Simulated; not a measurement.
**Y2CF2 (model structure): what the settings do to the optical spectrum**

How far do the settings move the optical read-outs of Y2CF2 (model structure)? The structure is a model built here, which may or may not match a known phase. It was built so: All Cl replaced by F and Lu replaced by Y in the R-3m structure of Lu2CCl2.

Method: DFT, PBE, plane-wave PAW, default files, scalar-relativistic, independent-particle optical response without local fields.

### Step 1. The structure

The structure is trigonal, space group R-3m (No. 166). The conventional cell has a = 3.172 Å, b = 3.172 Å, c = 24.284 Å, α = 90.00°, β = 90.00°, γ = 120.00°. Y has 3 C at 2.16 Å and 3 F at 2.38 Å nearest. Nearest to F lie 3 Y at 2.38 Å. C has 6 Y at 2.16 Å nearest. All Cl replaced by F and Lu replaced by Y in the R-3m structure of Lu2CCl2. Farther neighbours and most contacts between anions are not listed.

### Step 2. Relaxation

Spectra hang on bond lengths, so the cell is first brought to its minimum.

This step: DFT, PBE, plane-wave PAW, default files, scalar-relativistic, relaxation.

input.yaml reads:

```yaml
crystal:
  lattice:
    - [1.58609933, 0.91573487, 8.09459221]
    - [-1.58609933, 0.91573487, 8.09459221]
    - [0.0, -1.83146975, 8.09459221]
  atoms:
    - { symbol: "Y", position: [0.88025411, 0.88025411, 0.88025411] }
    - { symbol: "Y", position: [0.11974589, 0.11974589, 0.11974589] }
    - { symbol: F, position: [0.27620644, 0.27620644, 0.27620644] }
    - { symbol: F, position: [0.72379356, 0.72379356, 0.72379356] }
    - { symbol: C, position: [0.5, 0.5, 0.5] }
kpoints:
  mp_grid: { grid: [8, 8, 8] }
scf:
  occupations: { method: fermi_dirac, width: 0.05 }
hamiltonian:
  xc: pbe
  pseudopotentials: { kind: paw }
output:
  forces: true
  stress: true
relax:
  f_tol: 0.02
  max_steps: 50
  cell: {}
```

Started as:

```console
> dft run input.yaml --threads 2 --pin off --max-ram 5120MiB --backend cpu --events-out ev --progress --plain --runs-dir out
```

Numbers of over 12 decimals in the logs are rounded to 6 here.

Output:

```text
[...]
cell:  # Å, volume = 90.4311 Å³
    - [1.787114, 1.031791, 8.173773]
    - [-1.787114, 1.031791, 8.173773]
    - [0, -2.063581, 8.173773]
  atoms:
    - { symbol: Y, position: [0.889281, 0.889281, 0.889281] }
    - { symbol: Y, position: [0.110719, 0.110719, 0.110719] }
    - { symbol: F, position: [0.270406, 0.270406, 0.270406] }
    - { symbol: F, position: [0.729594, 0.729594, 0.729594] }
    - { symbol: C, position: [0.500000, 0.500000, 0.5] }
[key lines of the parts left out:]
SCF converged after 6 iterations
Free energy (F): -9571.449112 eV
Fermi energy:    8.194723 eV
P = ⅓ Tr σ = 0.0184 GPa (0.184 kbar)
```

The job ended after 72 s (2 threads of Arm Neoverse V1, shared host; peak memory 0.44 GiB).

The steps of the relaxation:

| step | energy less that of the first step (eV) | largest force component (eV/Å) | pressure (GPa) | volume (Å³) |
| --- | --- | --- | --- | --- |
| 1 | 0.0000 | 11.0817 | 50.18 | 70.54 |
| 2 | -3.6722 | 1.8645 | 21.22 | 76.09 |
| 3 | -4.5066 | 1.0009 | 9.67 | 82.42 |
| 4 | -4.7114 | 0.1894 | 1.62 | 85.55 |
| 5 | -4.7286 | 0.0906 | 0.20 | 84.50 |
| 6 | -4.7328 | 0.0308 | -0.07 | 83.58 |
| 7 | -4.7332 | 0.0070 | -0.04 | 83.40 |
| 8* | -4.8853 | 0.0011 | 2.40 | 83.40 |
| 9 | -4.9025 | 0.0025 | 0.56 | 85.97 |
| 10 | -4.8993 | 0.0606 | -0.13 | 87.66 |
| 11 | -4.8989 | 0.0093 | -0.02 | 88.03 |
| 12 | -4.8987 | 0.0004 | 0.00 | 88.11 |
| 13* | -4.9132 | 0.0004 | 0.09 | 88.11 |
| 14 | -4.9119 | 0.0071 | 0.03 | 89.06 |
| 15 | -4.9108 | 0.0097 | -0.01 | 89.58 |
| 16* | -4.9145 | 0.0097 | 0.01 | 89.58 |
| 17 | -4.9138 | 0.0018 | 0.01 | 90.00 |
| 18 | -4.9130 | 0.0041 | 0.01 | 90.43 |
| 19* | -4.9150 | 0.0041 | 0.02 | 90.43 |

Relaxation steps marked * repeat the geometry before them on a plane-wave basis chosen anew for their cell, so energy and pressure can jump there.

The run keeps the 12 symmetry operations that it works with, so distortions that break them were not tested.

| cell as run | before | after | change |
| --- | --- | --- | --- |
| a (Å) | 8.299 | 8.430 | +1.6 % |
| b (Å) | 8.299 | 8.430 | +1.6 % |
| c (Å) | 8.299 | 8.430 | +1.6 % |
| α (°) | 22.04 | 24.48 | +11.1 % |
| β (°) | 22.04 | 24.48 | +11.1 % |
| γ (°) | 22.04 | 24.48 | +11.1 % |
| volume (Å³/atom) | 14.11 | 18.09 | +28.2 % |

The atoms that moved most (Å, as changes of fractional coordinates times the final cell):

| atom | dx | dy | dz | length |
| --- | --- | --- | --- | --- |
| Y1 | 0.000 | 0.000 | 0.221 | 0.221 |
| Y2 | 0.000 | 0.000 | -0.221 | 0.221 |
| F4 | 0.000 | 0.000 | 0.142 | 0.142 |
| F3 | 0.000 | 0.000 | -0.142 | 0.142 |

Final coordinates:

```xyz
5
Lattice="1.7871 1.0318 8.1738 -1.7871 1.0318 8.1738 0.0000 -2.0636 8.1738" Properties=species:S:1:pos:R:3 pbc="T T T"
Y     0.0000    0.0000   21.8063
Y     0.0000    0.0000    2.7150
F     0.0000    0.0000    6.6307
F     0.0000    0.0000   17.8906
C     0.0000    0.0000   12.2607
```

The relaxation ends with a largest force component of 0.0041 eV/Å and a pressure of 0.02 GPa.

### Step 3. Spectrum

With the density converged, the vertical transitions are summed over the zone.

This step: DFT, PBE, plane-wave PAW, default files, scalar-relativistic, independent-particle optical response without local fields.

input.yaml reads:

```yaml
crystal:
  lattice:
    - [1.7871138175, 1.0317906419, 8.1737734424]
    - [-1.7871138175, 1.0317906419, 8.1737734424]
    - [0.0, -2.0635812889, 8.1737734418]
  atoms:
    - { symbol: "Y", position: [0.8892809743, 0.8892809743, 0.8892809743] }
    - { symbol: "Y", position: [0.1107190257, 0.1107190257, 0.1107190257] }
    - { symbol: F, position: [0.2704059641, 0.2704059641, 0.2704059641] }
    - { symbol: F, position: [0.7295940359, 0.7295940359, 0.7295940359] }
    - { symbol: C, position: [0.5, 0.5, 0.5] }
kpoints:
  mp_grid: { grid: [7, 7, 7] }
scf:
  occupations: { method: fixed }
hamiltonian:
  xc: pbe
  pseudopotentials: { kind: paw }
output:
  optics:
    e_range: [0, 30]
    de: 0.05
    sigma: 0.2
    nscf_kmesh: { grid: [8, 8, 8] }
    bands: auto
```

Output:

```text
[...]
Crystal: 5 atoms, lattice volume = 90.431 Å³
Basis set: ecut = 420 eV, 1761 PW (Γ), FFT grids on a1−a3, a2−a3, a3
Bands: 25, of which v1, the nominal top of the filled ones, is band 20 counted from 1 (19 counted from 0)
[...]
k-points: 44 of 343
[...]
SCF 1 converged in 10 iterations: F = -9571.447980 eV  dr2 = 7.47e-12
[...]
SCF converged after 10 iterations
Free energy (F): -9571.447980 eV
[...]
Fermi energy:    7.618929 eV
[...]
(head of the table of spectra)
# eps_inf(xx yy zz) = 7.927237 7.927237 5.225923
# eps_inf_bands = all
# eps_inf_summed_bands(xx yy zz) = 7.907511 7.907511 5.205994
# eps_inf_completed(xx yy zz) = 7.927237 7.927237 5.225923
# k_sum = mesh_cells
# eps2_relative_error = 0.0008
# eps_inf_relative_error = 0.0037
# f_sum_n_eff(xx yy zz) = 30.742195 30.742195 30.715859 of n_electrons = 40.000000
# f_sum_n_eff_momentum_only(xx yy zz) = 29.495695 29.495695 29.457141
# n_bands = 93
# n_bands_set_by = photon_energy
# valid_up_to_ev = 41.194736
# evaluated_top_ev = 87.050000
# all_electron_strengths = true
# band_completion = completed
# lanczos_steps = 6
# wanted_up_to_ev = 33.550000
# change_inside_cells = 0.0001 (estimated)
```

Run time: 3.9 min. Hardware: 2 threads; peak memory 1.5 GiB; 7.8 min of CPU time.

Read-outs, printed or worked out from the files:

```
electronic dielectric constant ε∞, mean over x, y and z (by symmetry where fewer were run)                                                          : 7.027
absorption onset, first axis (α over 10⁴ cm⁻¹, or the direct gap if that lies higher)                                                               : 1.288 eV
main peak of Im epsilon, first axis                                                                                                                 : 1.515 eV
photocurrent from vertical transitions in a film 500 nm thick on a perfect mirror (two passes), AM1.5G, no front reflection, all carriers collected : 36.11 mA/cm²
least direct gap on the mesh                                                                                                                        : 1.288 eV
bands summed                                                                                                                                        : 93
spectra valid up to                                                                                                                                 : 41.19 eV
program's estimate of the k-sum error in Im epsilon                                                                                                 : 0.08 %
electrons in the f-sum                                                                                                                              : 30.74
```

The Im ε has structure finer than the step of the table below, so its rows give means over 1 eV, whole bins alone (the curve runs from 0 to 30 eV). Peaks (eV: height): E ∥ x or y 1.5: 9.25, 6.4: 6.15, 8.6: 4.06, 27.1: 2.60; E ∥ z 3.3: 4.85, 4.0: 4.88, 6.5: 5.30, 8.6: 8.52, 26.8: 2.88.

Im ε against photon energy; means over each step:

| photon energy (eV) | E ∥ x or y | E ∥ z |
| --- | --- | --- |
| 1 | 2.24 | 0.00318 |
| 2 | 6.38 | 0.928 |
| 3 | 3.78 | 3.62 |
| 4 | 1.96 | 4.08 |
| 5 | 2.38 | 3.21 |
| 6 | 4.86 | 4.06 |
| 7 | 3.61 | 4.18 |
| 8 | 3.78 | 2.86 |
| 9 | 3.31 | 3.47 |
| 10 | 1.85 | 1.41 |
| 11 | 2.02 | 1.40 |
| 12 | 1.47 | 1.16 |
| 13 | 1.05 | 0.897 |
| 14 | 1.30 | 1.14 |
| 15 | 0.801 | 0.849 |
| 16 | 0.569 | 0.781 |
| 17 | 0.518 | 0.568 |
| 18 | 0.474 | 0.605 |
| 19 | 0.489 | 0.557 |
| 20 | 0.503 | 0.547 |
| 21 | 0.381 | 0.381 |
| 22 | 0.345 | 0.445 |
| 23 | 0.787 | 0.800 |
| 24 | 1.03 | 1.08 |
| 25 | 1.07 | 1.21 |
| 26 | 1.53 | 2.08 |
| 27 | 2.32 | 2.44 |
| 28 | 1.34 | 1.24 |
| 29 | 1.12 | 0.923 |

### Step 4. Bands of the ground state alone

Transitions reach only as high as the empty bands summed, and the bands left out also lower the static response.

input.yaml, as its differences from that of step 3:

```diff
@@ -15,2 +15,3 @@
   occupations: { method: fixed }
+  n_extra_bands: 13
 hamiltonian:
@@ -24,2 +25,2 @@
     nscf_kmesh: { grid: [8, 8, 8] }
-    bands: auto
+    bands: scf
```

Output:

```text
[...]
Crystal: 5 atoms, lattice volume = 90.431 Å³
Basis set: ecut = 420 eV, 1761 PW (Γ), FFT grids on a1−a3, a2−a3, a3
Bands: 33, of which v1, the nominal top of the filled ones, is band 20 counted from 1 (19 counted from 0)
[...]
k-points: 44 of 343
[...]
SCF 1 converged in 11 iterations: F = -9571.447980 eV  dr2 = 4.84e-13
[...]
SCF converged after 11 iterations
Free energy (F): -9571.447980 eV
[...]
Fermi energy:    7.618929 eV
[...]
(head of the table of spectra)
# eps_inf(xx yy zz) = 7.587373 7.587373 4.867203
# eps_inf_bands = summed_by_request
# eps_inf_summed_bands(xx yy zz) = 7.587373 7.587373 4.867203
# k_sum = mesh_cells
# eps2_relative_error = 0.0029
# eps_inf_relative_error = 0.0037
# f_sum_n_eff(xx yy zz) = 19.246071 19.246071 18.526254 of n_electrons = 40.000000
# f_sum_n_eff_momentum_only(xx yy zz) = 20.181064 20.181064 19.528533
# n_bands = 33
# valid_up_to_ev = 8.298134
# loss_band_truncation_warned_of = loss_summed_bands_xx loss_summed_bands_yy loss_summed_bands_zz
# evaluated_top_ev = 53.450000
# all_electron_strengths = true
```

Elapsed: 76 s, on 2 threads; peak memory 0.83 GiB.

Numbers from this step:

| Quantity | Value |
| --- | --- |
| electronic dielectric constant ε∞, mean over x, y and z (by symmetry where fewer were run) | 6.681 |
| bands summed | 33 |
| spectra valid up to | 8.298 eV |
| program's estimate of the k-sum error in Im epsilon | 0.29 % |
| electrons in the f-sum | 19.25 |

The runs together, line E ∥ x or y. Table of Im ε, E ∥ x or y by photon energy; read off at these points:

| photon energy (eV) | base run | bands of the ground state alone |
| --- | --- | --- |
| 0.0 | 0 | 0 |
| 1.0 | 0.194 | 0.194 |
| 1.5 | 9.25 | 9.25 |
| 2.0 | 5.97 | 5.97 |
| 3.0 | 3.59 | 3.59 |
| 4.0 | 1.69 | 1.69 |
| 5.0 | 2.00 | 1.99 |
| 6.0 | 5.02 | 5.01 |
| 6.4 | 6.15 | 6.14 |
| 7.0 | 3.39 | 3.40 |
| 8.0 | 3.96 | 3.96 |
| 8.6 | 4.06 | - |
| 9.0 | 3.25 | - |
| 10.0 | 1.60 | - |
| 11.0 | 1.96 | - |
| 12.0 | 1.49 | - |
| 13.0 | 0.909 | - |
| 14.0 | 1.29 | - |
| 15.0 | 0.758 | - |
| 16.0 | 0.564 | - |
| 17.0 | 0.541 | - |
| 18.0 | 0.516 | - |
| 19.0 | 0.502 | - |
| 20.0 | 0.496 | - |
| 21.0 | 0.366 | - |
| 22.0 | 0.308 | - |
| 23.0 | 0.842 | - |
| 24.0 | 0.998 | - |
| 25.0 | 1.02 | - |
| 26.0 | 1.47 | - |
| 27.0 | 2.60 | - |
| 28.0 | 1.46 | - |
| 29.0 | 1.19 | - |
| 30.0 | 0.875 | - |

ε∞ goes from 7.03 to 6.68, the least direct gap stays at 1.29 eV, the onset stays at 1.29 eV and the main peak stays at 1.51 eV, in 32 % of the base run's time. This run lacks the estimate for the higher bands; the summed bands alone gave 7.01 in the other.

### Step 5. Denser mesh, 11×11×11

A change of the response mesh tests the sum over the zone.

input.yaml, as its differences from that of step 4:

```diff
@@ -15,3 +15,2 @@
   occupations: { method: fixed }
-  n_extra_bands: 13
 hamiltonian:
@@ -24,3 +23,3 @@
     sigma: 0.2
-    nscf_kmesh: { grid: [8, 8, 8] }
-    bands: scf
+    nscf_kmesh: { grid: [11, 11, 11] }
+    bands: auto
```

Output:

```text
[...]
Crystal: 5 atoms, lattice volume = 90.431 Å³
Basis set: ecut = 420 eV, 1761 PW (Γ), FFT grids on a1−a3, a2−a3, a3
Bands: 25, of which v1, the nominal top of the filled ones, is band 20 counted from 1 (19 counted from 0)
[...]
k-points: 44 of 343
[...]
SCF 1 converged in 10 iterations: F = -9571.447980 eV  dr2 = 7.47e-12
[...]
SCF converged after 10 iterations
Free energy (F): -9571.447980 eV
[...]
Fermi energy:    7.618929 eV
[...]
(head of the table of spectra)
# eps_inf(xx yy zz) = 7.927098 7.927098 5.225918
# eps_inf_bands = all
# eps_inf_summed_bands(xx yy zz) = 7.907341 7.907341 5.205971
# eps_inf_completed(xx yy zz) = 7.927098 7.927098 5.225918
# k_sum = mesh_cells
# eps2_relative_error = 0.0016
# eps_inf_relative_error = 0.0037
# f_sum_n_eff(xx yy zz) = 30.738925 30.738925 30.713208 of n_electrons = 40.000000
# f_sum_n_eff_momentum_only(xx yy zz) = 29.495574 29.495574 29.456138
# n_bands = 93
# n_bands_set_by = photon_energy
# valid_up_to_ev = 41.190098
# evaluated_top_ev = 87.050000
# all_electron_strengths = true
# band_completion = completed
# lanczos_steps = 6
# wanted_up_to_ev = 33.550000
# change_inside_cells = 0.0001 (estimated)
```

Run time: 4 min. Hardware: 2 threads; peak memory 2.6 GiB.

Read-outs, printed or worked out from the files:

* electronic dielectric constant ε∞, mean over x, y and z (by symmetry where fewer were run): 7.027
* absorption onset, first axis (α over 10⁴ cm⁻¹, or the direct gap if that lies higher): 1.314 eV
* photocurrent from vertical transitions in a film 500 nm thick on a perfect mirror (two passes), AM1.5G, no front reflection, all carriers collected: 35.56 mA/cm²
* least direct gap on the mesh: 1.314 eV
* bands summed: 93
* spectra valid up to: 41.19 eV
* program's estimate of the k-sum error in Im epsilon: 0.16 %
* electrons in the f-sum: 30.74

The Im ε, E ∥ x or y has structure finer than the step of the table below, so its rows give means over 1 eV, whole bins alone (the curve runs from 0 to 30 eV). Peaks (eV: height): base run 1.5: 9.25, 6.4: 6.15, 8.6: 4.06, 27.1: 2.60; denser mesh, 11×11×11 1.5: 9.23, 6.4: 6.15, 8.6: 4.06, 27.1: 2.60.

The runs together, line E ∥ x or y. Im ε, E ∥ x or y against photon energy; means over each step:

| photon energy (eV) | base run | denser mesh, 11×11×11 |
| --- | --- | --- |
| 1 | 2.24 | 2.23 |
| 2 | 6.38 | 6.39 |
| 3 | 3.78 | 3.78 |
| 4 | 1.96 | 1.96 |
| 5 | 2.38 | 2.38 |
| 6 | 4.86 | 4.86 |
| 7 | 3.61 | 3.61 |
| 8 | 3.78 | 3.78 |
| 9 | 3.31 | 3.31 |
| 10 | 1.85 | 1.85 |
| 11 | 2.02 | 2.02 |
| 12 | 1.47 | 1.47 |
| 13 | 1.05 | 1.05 |
| 14 | 1.30 | 1.30 |
| 15 | 0.801 | 0.801 |
| 16 | 0.569 | 0.569 |
| 17 | 0.518 | 0.518 |
| 18 | 0.474 | 0.473 |
| 19 | 0.489 | 0.489 |
| 20 | 0.503 | 0.503 |
| 21 | 0.381 | 0.381 |
| 22 | 0.345 | 0.345 |
| 23 | 0.787 | 0.788 |
| 24 | 1.03 | 1.03 |
| 25 | 1.07 | 1.07 |
| 26 | 1.53 | 1.53 |
| 27 | 2.32 | 2.32 |
| 28 | 1.34 | 1.34 |
| 29 | 1.12 | 1.12 |

ε∞ stays at 7.03, the least direct gap goes from 1.29 to 1.31 eV, the onset goes from 1.29 to 1.31 eV and the main peak hardly moves (1.515 to 1.515 eV), at about the same cost.

### Step 6. Sum at the mesh points, 8×8×8

How good is the plain sum over mesh points?

input.yaml, as its differences from that of step 5:

```diff
@@ -23,3 +23,4 @@
     sigma: 0.2
-    nscf_kmesh: { grid: [11, 11, 11] }
+    nscf_kmesh: { grid: [8, 8, 8] }
+    kdotp_interpolation: "off"
     bands: auto
```

Output:

```text
[...]
Crystal: 5 atoms, lattice volume = 90.431 Å³
Basis set: ecut = 420 eV, 1761 PW (Γ), FFT grids on a1−a3, a2−a3, a3
Bands: 25, of which v1, the nominal top of the filled ones, is band 20 counted from 1 (19 counted from 0)
[...]
k-points: 44 of 343
[...]
SCF 1 converged in 10 iterations: F = -9571.447980 eV  dr2 = 7.47e-12
[...]
SCF converged after 10 iterations
Free energy (F): -9571.447980 eV
[...]
Fermi energy:    7.618929 eV
[...]
(head of the table of spectra)
# eps_inf(xx yy zz) = 8.490432 8.490432 5.224860
# eps_inf_bands = all
# eps_inf_summed_bands(xx yy zz) = 8.470707 8.470707 5.204931
# eps_inf_completed(xx yy zz) = 8.490432 8.490432 5.224860
# k_sum = mesh_points (output.optics.kdotp_interpolation: off)
# eps_inf_relative_error = 0.0793
# f_sum_n_eff(xx yy zz) = 30.789101 30.789101 30.720602 of n_electrons = 40.000000
# f_sum_n_eff_momentum_only(xx yy zz) = 29.547681 29.547681 29.459352
# n_bands = 93
# n_bands_set_by = photon_energy
# valid_up_to_ev = 41.229843
# evaluated_top_ev = 87.000000
# all_electron_strengths = true
# band_completion = completed
# lanczos_steps = 6
# wanted_up_to_ev = 33.800000
```

It took 34 s on 2 threads; peak memory 0.68 GiB; 66 s of CPU time.

This step gave:

```
electronic dielectric constant ε∞, mean over x, y and z (by symmetry where fewer were run) : 7.402
least direct gap on the mesh                                                               : 1.288 eV
spectra valid up to                                                                        : 41.23 eV
electrons in the f-sum                                                                     : 30.79
```

The sum runs over mesh points 0.26 Å⁻¹ apart with no interpolation, so peaks are partly noise of the mesh and static values carry its error.

[end of part 1 of 2]

[Logs are printed without paths, hosts, clocks, repeated set-up lines and the standing remarks that a program may print on its own settings, such as how far it seeks lower states.]

[Hosts, paths, dates, database ids (printed as entryN), source tags and the programs' standing remarks are cut or masked in the printed files.]
